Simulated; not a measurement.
Planning a GW calculation on SrHfO3 (Pm-3m).

```xyz
5
Lattice="4.1138 0.0000 0.0000 0.0000 4.1138 0.0000 0.0000 0.0000 4.1138" Properties=species:S:1:pos:R:3 pbc="T T T"
Sr    2.0569    2.0569    2.0569
Hf    0.0000    0.0000    0.0000
O     2.0569    0.0000    0.0000
O     0.0000    2.0569    0.0000
O     0.0000    0.0000    2.0569
```

The cell and positions come from the Crystallography Open Database and are kept as given unless a step says otherwise. Spin-orbit coupling is left out unless a run names it. PAW set soft_1, made with PBE.

Runs so far (start LDA, default PAW files, 4×4×4 mesh). Times are wall times on 1 × NVIDIA H100 80GB HBM3 (shared by 6 runs) with 3 threads of AMD EPYC 7R13 (Zen 3), shared host, good to a factor of about two.

```csv
bands summed,cutoff (eV),gap on the mesh (eV),time
117,69,5.390,20 s
283,138,5.419,21 s
```

**Question.** What should the next rung give, with 578 bands and screening to 230 eV, and where is the limit?

The error falls about as one over the bands when the cutoff rises with them. A line through the two highest rungs given predicts 5.429 eV; the run gave 5.518 eV, a miss of 0.089 eV, so the law fails here: the steps don't follow it yet. The two highest rungs put the limit near 5.613 eV, the pair below near 5.438 eV; neither can be trusted until a further rung is run.

Gaps are over the mesh's points; an edge off the mesh would be missed. Limits: not at the basis limit; no spin-orbit coupling; coarse k mesh.

[Paths, hosts, dates, memory and timing lines, banners, echoed tables and standing remarks are left out of the program output.]

[Logs are printed without paths, hosts, clocks, repeated set-up lines and the standing remarks that a program may print on its own settings, such as how far it seeks lower states.]

[Runs of the session that timed out or met a known fault of the program may be left out.]

[Cells called generated may have been cut or substituted from an entry of the Crystallography Open Database or the Materials Project.]

[Hosts, paths, dates, database ids (printed as entryN), source tags and the programs' standing remarks are cut or masked in the printed files.]
